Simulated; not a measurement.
## Predicting a coupling of CrBr2 from a short series in U

How does one exchange coupling of CrBr2 follow the Hubbard U? One row of the series is withheld as a test of the fit.

Method: PBEsol with U = 3.5 eV on Cr d; plane-wave spin-polarised DFT, collinear, PAW, exchange couplings from one run's states; PAW set soft_1.

### 1. The structure

It takes space group C2/m (No. 12, monoclinic). The conventional cell has a = 7.489 Å, b = 3.662 Å, c = 6.507 Å, α = 90.00°, β = 96.41°, γ = 90.00°. Nearest to Cr lie 6 Br at 2.55 to 3.20 Å. Nearest to Br lie 3 Cr at 2.55 to 3.20 Å. Farther neighbours and most contacts between anions are not listed.

### 2. The reference run

Input file input.yaml:

```yaml
crystal:
  lattice:
    - [7.489338, -3.66211, 0.0]
    - [7.489338, 0.0, 0.0]
    - [-0.726847, 0.0, 6.465946]
  atoms:
    - { symbol: Cr, position: [0.0, 0.0, 0.0], spin: 3.6 }
    - { symbol: Cr, position: [0.5, 0.0, 0.0], spin: -3.6 }
    - { symbol: Br, position: [0.0, 0.645774, 0.233228] }
    - { symbol: Br, position: [0.5, 0.645774, 0.233228] }
    - { symbol: Br, position: [0.0, 0.354226, 0.766772] }
    - { symbol: Br, position: [0.5, 0.354226, 0.766772] }
magnetization:
  spin_polarized: true
kpoints:
  mp_grid: { grid: [4, 8, 4] }
  band_path:
    path:
      - [0.0, 0.0, 0.0]
      - [0.5, 0.0, 0.0]
      - [1.0, 0.5, 0.0]
      - [0.5, 0.5, 0.0]
      - [0.0, 0.0, 0.0]
      - [0.5, 0.5, -0.5]
      - [1.0, 0.5, -0.5]
    npoints: 11
hamiltonian:
  xc: pbesol
  hubbard:
    sites: [{ species: Cr, l: d, u_eff: 3.5, starting_ns: occupation_matrices }]
    projectors: ortho-atomic
  pseudopotentials: { kind: paw, paw: { folder: soft_1 }, xc_functional: pbe }
scf:
  occupations: { method: fermi_dirac, width: 0.05 }
  lower_state_search: "off"
output:
  write_bands: true
  eigenstates:
    nscf_kmesh: { grid: [4, 8, 4] }
    top_band: c56
    exchange_couplings: { magnetic: [{ species: Cr }] }
checkpoint:
  read: ground.run
```

On the command line:

```console
$ dft run input.yaml --threads 4 --pin off --max-ram 8192MiB --backend cpu --events-out ev --progress --plain --runs-dir out
```

Numbers of over 12 decimals in the logs are rounded to 6 here.

The log of the run:

```text
[...]
k-point 0 ↑: bands = [... 24 lower, 2.2730, 2.3551, 2.6788, 3.1171, 5.6516, 7.0175, 7.3451, 7.9602, ... 6 higher]
  k-point 1 ↑: bands = [... 24 lower, 2.2222, 2.2560, 2.7490, 3.1371, 5.6423, 7.3051, 7.5193, 7.9517, ... 6 higher]
  k-point 2 ↑: bands = [... 24 lower, 2.1906, 2.2241, 2.7989, 3.1470, 5.6316, 7.3089, 7.9309, 7.9462, ... 6 higher]
  k-point 67 ↓: bands = [... 24 lower, 2.0244, 2.1293, 2.6326, 3.0628, 5.6343, 7.3012, 7.9364, 8.2950, ... 6 higher]
Occupation matrices written to <dir>
[key lines of the parts left out:]
SCF converged after 11 iterations
Magnetization: 0.0000 μB (28.0000 up, 28.0000 down)
Free energy (F): -17645.327749 eV
Fermi energy:    4.185712 eV
```

Run time: 4.3 min. Hardware: 4 threads of Arm Neoverse V2, shared host; peak memory 2.3 GiB.

The state is antiferromagnetic, the couplings are taken by the formula for constrained moments, and E = −Σ J_ij e_i·e_j over ordered pairs of unit vectors. The series follows the Cr–Cr pairs at 4.17 Å that are the strongest in this run. The other runs read the same saved state with another U_eff and converge it again.

### 3. The series

| U (eV) | J (meV) | mean-field temperature (K) | largest moment (μB) | cheapest rotation on the mesh | gap |
| --- | --- | --- | --- | --- | --- |
| 0 | -2.275 | 64.9 | 3.48 | negative | open |
| 1.75 | -1.173 | 32.5 | 3.54 | negative | open |
| 2.62 | ? | ? | ? | ? | ? |
| 3.5 | -0.6379 | 24.1 | 3.59 | negative | open |

Not in the table, since the run failed, left the order or spin state, lacked empty bands or strained the cell another way: U = 5.25 eV on Cr d (J = -0.343 meV, largest moment 3.62 μB) and U = 4.38 eV on Cr d (J = -0.469 meV, largest moment 3.60 μB). The cheapest rotation is the lowest energy of a small turn of the moments; a negative one marks a state that is not the lowest by its couplings. Wanted: J at U = 2.62 eV.

### 4. The fit

As a first guess: antiferromagnetic exchange by virtual hops, direct or through an anion, goes as t²/(U + Δ) in its simplest form, with a hopping t and an offset Δ that U does not change. Then 1/|J| is a straight line in U: 1/|J| = a + b U.

| x = U | y = 1/\|J\| | x − x̄ | y − ȳ | fit |
| --- | --- | --- | --- | --- |
| 0 | 0.4396 | -1.75 | -0.514 | 0.3892 |
| 1.75 | 0.8525 | 0 | -0.101 | 0.9532 |
| 3.5 | 1.568 | 1.75 | 0.614 | 1.517 |

With x̄ = 1.75 and ȳ = 0.9532, least squares gives b = Σ(x − x̄)(y − ȳ)/Σ(x − x̄)² = 0.3223 and a = ȳ − b x̄ = 0.3892. At x = 2.62 the line gives y = 1.234, so J = -0.811 meV.

### 5. Outcome

```
J predicted by the fit                     : -0.811 meV
J of the withheld run                      : -0.864 meV
mean-field temperature of the withheld run : 25.9 K
largest moment of the withheld run         : 3.56 μB
its cheapest rotation and gap              : negative, open
```

**Reading.** The fit predicts -0.811 meV, and the withheld run gave -0.864 meV: a miss of 6.2 %. The line holds the rows used within 13 % of J, so the simple law is only rough over this range. No offset Δ is read from this fit. In 4 of the 4 runs the program gave no Tyablikov temperature (state not lowest). In every row the state is not the lowest by its own couplings, so another order may lie lower. At 0 another pair is stronger than the one followed. Where the cheapest rotation is negative the state is not the lowest by its own couplings, or nearly so, and the mean-field temperature can be that of another order; the fit is made on J alone.

Caveats: Leaving out the upper third of the empty bands moves the rigid couplings by up to 25 % in these runs, a measure of how firm the rows are. Temperatures are mean-field values for classical spins, which lie above the model's own transition. Against total energies, these couplings put the other orders at 4.9 meV («antiferro q=(0,1/2,0) +−», self-consistent 3.8) and 5.1 meV («ferro +», self-consistent 4.0) a magnetic atom above «antiferro q=(1/2,1/2,0) +−» (free energies at a smearing of 0.05 eV; pairs out to 11.6 Å, the last 1 Å of which moves the sums by up to 0.057 meV; q in fractions of the reciprocal vectors of the smallest cell). Leaving out the upper third of the empty bands moves the rigid couplings of this run by 25 % of the largest, so the sums are far from converged. The cell is a computed entry of a database, at its computed volume; whether it is the phase that this substance takes at low temperature was not checked, so the results belong to this structure alone. The program's own search for lower states was off in the run that this rests on.

[Logs and program files are shortened in this print: banners, set-up blocks, solver, clock and traceback lines can be left out without a mark of their own.]

[Logs are printed without paths, hosts, clocks, repeated set-up lines and the standing remarks that a program may print on its own settings, such as how far it seeks lower states.]

[Hosts, paths, dates, database ids (printed as entryN), source tags and the programs' standing remarks are cut or masked in the printed files.]

[Where a cell is said to come from a database of computed structures, the database is the Materials Project.]
